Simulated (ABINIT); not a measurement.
# TlBr (Pm-3m): G0W0 with ABINIT, start to end

Wanted: ground state, empty states, screening and self-energy for TlBr (Pm-3m).

Calculated with ABINIT 10.8.3; PBE and many-body steps on it, plane waves.

## 1. The starting structure

Symmetry: Pm-3m, No. 221, cubic system. The conventional cell has a = 3.980 Å, b = 3.980 Å, c = 3.980 Å, α = 90.00°, β = 90.00°, γ = 90.00°. Nearest to Tl lie 8 Br at 3.45 Å. Br has 8 Tl at 3.45 Å nearest. Farther neighbours and most contacts between anions are not listed.

Structure file:

```cif
data_structure
_symmetry_space_group_name_H-M 'Pm-3m'
_symmetry_Int_Tables_number 221
_cell_length_a 3.9800
_cell_length_b 3.9800
_cell_length_c 3.9800
_cell_angle_alpha 90.000
_cell_angle_beta 90.000
_cell_angle_gamma 90.000
_cell_volume 63.04
loop_
_atom_site_label
_atom_site_type_symbol
_atom_site_symmetry_multiplicity
_atom_site_Wyckoff_symbol
_atom_site_fract_x
_atom_site_fract_y
_atom_site_fract_z
_atom_site_occupancy
Tl1 Tl 1 a 0.00000 0.00000 0.00000 1
Br1 Br 1 b 0.50000 0.50000 0.50000 1
```

The cell and positions come from the Crystallography Open Database and are kept as given unless a step says otherwise. Spin-orbit coupling is left out unless a step names it.

## 2. Ground state

This step: ABINIT 10.8.3; DFT, PBE, plane waves, norm-conserving pseudopotentials.

The ground-state density comes first.

run.abi

```
acell 3*1.0 Angstrom
rprim 
  3.980000000000 0.000000000000 0.000000000000
  0.000000000000 3.980000000000 0.000000000000
  0.000000000000 0.000000000000 3.980000000000
ntypat 2
znucl 81 35
natom 2
typat 1 2
xred 
  0.000000000000 0.000000000000 0.000000000000
  0.500000000000 0.500000000000 0.500000000000
pp_dirpath "pseudos"
pseudos "Tl.upf, Br.upf"
ecut 34
ngkpt 6 6 6
nshiftk 1
shiftk 0 0 0
kptopt 1
chksymbreak 0
nband 24
occopt 1
tolvrs 1e-10
nstep 60
prtwf 0
optforces 0
optstress 0
indata_prefix "in"
outdata_prefix "out"
tmpdata_prefix "tmp"
```

Run with:

```
> OMP_NUM_THREADS=1 mpirun -n 8 abinit run.abi > log
```

Numbers of over 12 decimals in the logs are rounded to 6 here.

Output:

```text
.Version 10.8.3 of ABINIT. v10.8.2 released Aug 2026.

 Symmetries : space group Pm -3 m (#221); Bravais cP (primitive cubic)
================================================================================
 Values of the parameters that define the memory need of the present run
     intxc =       0    ionmov =       0      iscf =       7    lmnmax =       7
     lnmax =       7     mgfft =      40  mpssoang =       4    mqgrid =    3001
     natom =       2  nloc_mem =       1    nspden =       1   nspinor =       1
    nsppol =       1      nsym =      48    n1xccc =    2501    ntypat =       2
    occopt =       1   xclevel =       2
-    mband =          24        mffmem =           1         mkmem =           3
       mpw =        4052          nfft =       64000          nkpt =          20
================================================================================
  Rough estimation (10% accuracy) of disk space for files :
================================================================================

--------------------------------------------------------------------------------
------------- Echo of variables that govern the present computation ------------
--------------------------------------------------------------------------------
 -outvars: echo values of preprocessed input variables --------
            acell      1.8897261259E+00  1.8897261259E+00  1.8897261259E+00 Bohr

      chksymbreak           0
             ecut      3.40000000E+01 Hartree
-          fftalg         312

              ixc     -101130
              kpt      0.00000000E+00  0.00000000E+00  0.00000000E+00
                       1.66666667E-01  0.00000000E+00  0.00000000E+00
                       3.33333333E-01  0.00000000E+00  0.00000000E+00
                       5.00000000E-01  0.00000000E+00  0.00000000E+00
                       1.66666667E-01  1.66666667E-01  0.00000000E+00
                       3.33333333E-01  1.66666667E-01  0.00000000E+00
                       5.00000000E-01  1.66666667E-01  0.00000000E+00
                       3.33333333E-01  3.33333333E-01  0.00000000E+00
                       5.00000000E-01  3.33333333E-01  0.00000000E+00
   [... 9 further rows ...]
                       5.00000000E-01  5.00000000E-01  3.33333333E-01
                       5.00000000E-01  5.00000000E-01  5.00000000E-01
         kptrlatt        6    0    0      0    6    0      0    0    6
          kptrlen      4.51266599E+01
P           mkmem           3
            natom           2
            nband          24
            ngfft          40      40      40
             nkpt          20
            nstep          60
             nsym          48
           ntypat           2
              occ      2.000000  2.000000  2.000000  2.000000  2.000000  2.000000
                       2.000000  2.000000  2.000000  2.000000  2.000000  2.000000
                       2.000000  2.000000  2.000000  2.000000  2.000000  2.000000
                       2.000000  0.000000  0.000000  0.000000  0.000000  0.000000
        optforces           0
        optstress           0
            prtwf           0
            rprim      3.9800000000E+00  0.0000000000E+00  0.0000000000E+00
[...]
spgroup         221

           tolvrs      1.00000000E-10

             xred      0.0000000000E+00  0.0000000000E+00  0.0000000000E+00
[...]
znucl       81.00000   35.00000

================================================================================

 chkinp: Checking input parameters for consistency.

================================================================================
== DATASET  1 ==================================================================
-   mpi_nproc: 8, omp_nthreads: 1 (-1 if OMP is not activated)

--- !DatasetInfo
iteration_state: {dtset: 1, }
dimensions: {natom: 2, nkpt: 20, mband: 24, nsppol: 1, nspinor: 1, nspden: 1, mpw: 4052, }
cutoff_energies: {ecut:  34.0, pawecutdg:  -1.0, }
electrons: {nelect:   3.80000000E+01, charge:   0.00000000E+00, occopt:   1.00000000E+00, tsmear:   1.00000000E-02, }

 Real(R)+Recip(G) space primitive vectors, cartesian coordinates (Bohr,Bohr^-1):
 R(1)=  7.5211100  0.0000000  0.0000000  G(1)=  0.1329591  0.0000000  0.0000000
 R(2)=  0.0000000  7.5211100  0.0000000  G(2)=  0.0000000  0.1329591  0.0000000
 R(3)=  0.0000000  0.0000000  7.5211100  G(3)=  0.0000000  0.0000000  0.1329591
 Unit cell volume ucvol=  4.2544735E+02 bohr^3
 Angles (23,13,12)=  9.00000000E+01  9.00000000E+01  9.00000000E+01 degrees

 getcut: wavevector=  0.0000  0.0000  0.0000  ngfft=  40  40  40
         ecut(hartree)=     34.000   => boxcut(ratio)=   2.02616

--- Pseudopotential description ------------------------------------------------
- Tl Generated using ONCVPSP code by D. R. Hamann
- 81.00000  21.00000  220201                  znucl, zion, pspdat
12 -101130 3 -1 2026                          pspcod,pspxc,lmax,lloc,mmax
     nproj     2     2     2     1
  pspatm : epsatm=   25.91746799
         --- l  ekb(1:nproj) -->
[...]
3    7.670230
 pspatm: atomic psp has been read  and splines computed

- Br Generated using ONCVPSP code by D. R. Hamann
- 35.00000  17.00000  171031                  znucl, zion, pspdat
12 -101130 2 -1 1098                          pspcod,pspxc,lmax,lloc,mmax
     nproj     2     2     2     0
  pspatm : epsatm=   32.00824270
         --- l  ekb(1:nproj) -->
[...]
2   -9.090900   -4.055053
 pspatm: atomic psp has been read  and splines computed

   2.20117701E+03                                ecore*ucvol(ha*bohr**3)
--------------------------------------------------------------------------------

_setup2: Arith. and geom. avg. npw (full set) are    4029.292    4029.272

================================================================================

--- !BeginCycle
iteration_state: {dtset: 1, }
solver: {iscf: 7, nstep: 60, nline: 4, wfoptalg: 0, }
tolerances: {tolvrs: 1.00E-10, }

     iter   Etot(hartree)      deltaE(h)  residm     vres2
 ETOT  1  -326.29565021150    -3.263E+02 2.630E-01 9.633E+01
 ETOT  2  -326.49110814108    -1.955E-01 1.140E-02 8.344E+00
 ETOT  3  -326.49341046283    -2.302E-03 1.004E-03 2.155E-01
 ETOT  4  -326.49345603919    -4.558E-05 1.602E-03 8.047E-02
 ETOT  5  -326.49346659537    -1.056E-05 3.218E-04 1.979E-03
 ETOT  6  -326.49346737206    -7.767E-07 5.520E-04 8.226E-05
 ETOT  7  -326.49346738454    -1.248E-08 1.319E-04 8.915E-07
 ETOT  8  -326.49346738471    -1.667E-10 4.111E-04 1.951E-08
 ETOT  9  -326.49346738471    -1.592E-12 1.088E-04 9.113E-10
 ETOT 10  -326.49346738471     2.274E-12 2.340E-04 1.681E-11

 At SCF step   10       vres2   =  1.68E-11 < tolvrs=  1.00E-10 =>converged.

--- !ResultsGS
iteration_state: {dtset: 1, }
comment   : Summary of ground state results
lattice_vectors:
- [  7.5211100,   0.0000000,   0.0000000, ]
- [  0.0000000,   7.5211100,   0.0000000, ]
- [  0.0000000,   0.0000000,   7.5211100, ]
lattice_lengths: [   7.52111,    7.52111,    7.52111, ]
lattice_angles: [ 90.000,  90.000,  90.000, ] # degrees, (23, 13, 12)
lattice_volume:   4.2544735E+02
convergence: {deltae:  2.274E-12, res2:  1.681E-11, residm:  2.340E-04, diffor:  0.000E+00, }
etotal    :  -3.26493467E+02
entropy   :   0.00000000E+00
fermie    :   1.40602578E-01
cartesian_stress_tensor: null
pressure_GPa: null
xred      :
- [  0.0000E+00,   0.0000E+00,   0.0000E+00, Tl]
- [  5.0000E-01,   5.0000E-01,   5.0000E-01, Br]
cartesian_forces: null
force_length_stats: {min: null, max: null, mean: null, }

 Integrated electronic density in atomic spheres:
 ------------------------------------------------
 Atom  Sphere_radius  Integrated_density
    1        2.00000         17.33463539
    2        2.00000         14.19170026
================================================================================

 ----iterations are completed or convergence reached----

 Mean square residual over all n,k,spin=   87.046E-08; max=  23.395E-05
 reduced coordinates (array xred) for    2 atoms
       0.000000000000      0.000000000000      0.000000000000
       0.500000000000      0.500000000000      0.500000000000
 rms dE/dt=  0.0000E+00; max dE/dt=  0.0000E+00; dE/dt below (all hartree)
    1       0.000000000000      0.000000000000      0.000000000000
    2       0.000000000000      0.000000000000      0.000000000000

 cartesian coordinates (angstrom) at end:
    1      0.000000     0.000000     0.000000
    2      1.990000     1.990000     1.990000
 length scales=  1.889726125908  1.889726125908  1.889726125908 bohr
              =  1.000000000000  1.000000000000  1.000000000000 angstroms
 prteigrs : about to open file out_EIG
 Fermi (or HOMO) energy (hartree) =   0.14060   Average Vxc (hartree)=  -0.34822
 Eigenvalues (hartree) for nkpt=  20  k points:
 kpt#   1, nband= 24, wtk=  0.00463, kpt=  0.0000  0.0000  0.0000 (reduced coord)
  -4.46988   -2.45276   -2.45276   -2.45276   -2.04517   -2.04517   -2.04517   -2.04516
  -2.04516   -0.36422   -0.23094   -0.23094   -0.22448   -0.22448   -0.22448   -0.03016
   0.09279    0.09279    0.09279    0.39857    0.39857    0.40627    0.40627    0.40627
 prteigrs : prtvol=0 or 1, do not print more k-points.

--- !EnergyTerms
iteration_state     : {dtset: 1, }
comment             : Components of total free energy in Hartree
kinetic             :  1.32442376936394E+02
hartree             :  9.21343225457678E+01
xc                  : -5.66693693132431E+01
Ewald energy        : -1.75759259554774E+02
psp_core            :  5.17379419602164E+00
local_psp           : -2.81665086809098E+02
non_local_psp       : -4.21502453857752E+01
total_energy        : -3.26493467384706E+02
total_energy_eV     : -8.88433984779484E+03
band_energy         : -4.66096688406463E+01

== END DATASET(S) ==============================================================
================================================================================

 -outvars: echo values of variables after computation  --------
           etotal     -3.2649346738E+02
            nband          24
             nkpt          20
          spgroup         221
 [... the other variables as echoed above ...]

 Calculation completed.
```

The job ended after 12 s (8 MPI ranks of AMD EPYC 7B13 (Zen 3), shared host; peak memory 0.6 GiB; 94 s of CPU time).

Numbers from this step:

- total energy: -8884.3398 eV
- gap: 1.863 eV
- k of the valence top: 0.5, 0, 0
- k of the conduction bottom: 0.5, 0, 0
- least direct gap: 1.863 eV

The gap is direct, at (0.500, 0.000, 0.000).

(Part 1 of 3 ends here.)

[Paths, hosts, dates, memory and timing lines, banners, echoed tables and standing remarks are left out of the program output.]

[Logs are printed without paths, hosts, clocks, repeated set-up lines and the standing remarks that a program may print on its own settings, such as how far it seeks lower states.]

[Runs of the session that timed out or met a known fault of the program may be left out.]

[Hosts, paths, dates, database ids (printed as entryN), source tags and the programs' standing remarks are cut or masked in the printed files.]

[G0W0 gaps are taken among the corrected bands and points alone; a level outside them can change the order at an edge.]

[Where the unnamed code stands beside ABINIT at settings called matched, ABINIT's density can come from a denser mesh and the files from another edition; pairs whose starting gaps differed by over 0.03 eV were left out, so agreement reads better than it is.]
